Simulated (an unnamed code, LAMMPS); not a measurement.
## Liquid 65SiO2-11Li2O-11Na2O-14SrO (mol %) at 2000 K (106 atoms): a reference run and its variants

Density of this cell: 2.67 g/cm³. The cell holds 106 atoms: 24 Si, 8 Li, 8 Na, 5 Sr and 61 O. Its edges and angles: a = 11.309 Å, b = 11.309 Å, c = 11.309 Å, α = 90.0°, β = 90.0°, γ = 90.0°. 106 atoms (24 Si, 8 Li, 8 Na, 5 Sr, 61 O) placed at random at 2.67 g/cm³, melted at 4000 K for 10 ps at fixed volume with the Morse and Coulomb pair potential with partial charges (Pedone, Malavasi, Menziani, Cormack and Segre, J. Phys. Chem. B 110, 11780 (2006)). Snapshot at the end of a hold of 10 ps at 2000 K and fixed volume.

Geometry: as in the input.

Reference run: Kohn-Sham DFT, PBE, PAW (set soft_2), plane waves (unnamed code), cutoff 420 eV, Γ point, fixed occupations.

- r.m.s. force component: 2.783 eV/Å
- pressure: 8.266 GPa
- gap (highest filled to lowest empty level): 1.621 eV
- SCF cycles: 10
- time: 30 s on 4 threads of Arm Neoverse V1, shared host

Variants, in no order:
A. k-mesh 2×2×2
B. cutoff 300 eV
C. cutoff 200 eV
D. dispersion D3(BJ)

**Question.** Rank the variants by how far their forces lie from the reference's, least first.

A, D, B, C.

| variant | Δ force, r.m.s. (meV/Å) | share of r.m.s. force (%) |
| --- | --- | --- |
| A. k-mesh 2×2×2 | 3.84 | 0.138 |
| D. dispersion D3(BJ) | 7.66 | 0.275 |
| B. cutoff 300 eV | 39.0 | 1.40 |
| C. cutoff 200 eV | 466 | 16.8 |

[Hosts, paths, dates, database ids (printed as entryN), source tags and the programs' standing remarks are cut or masked in the printed files.]
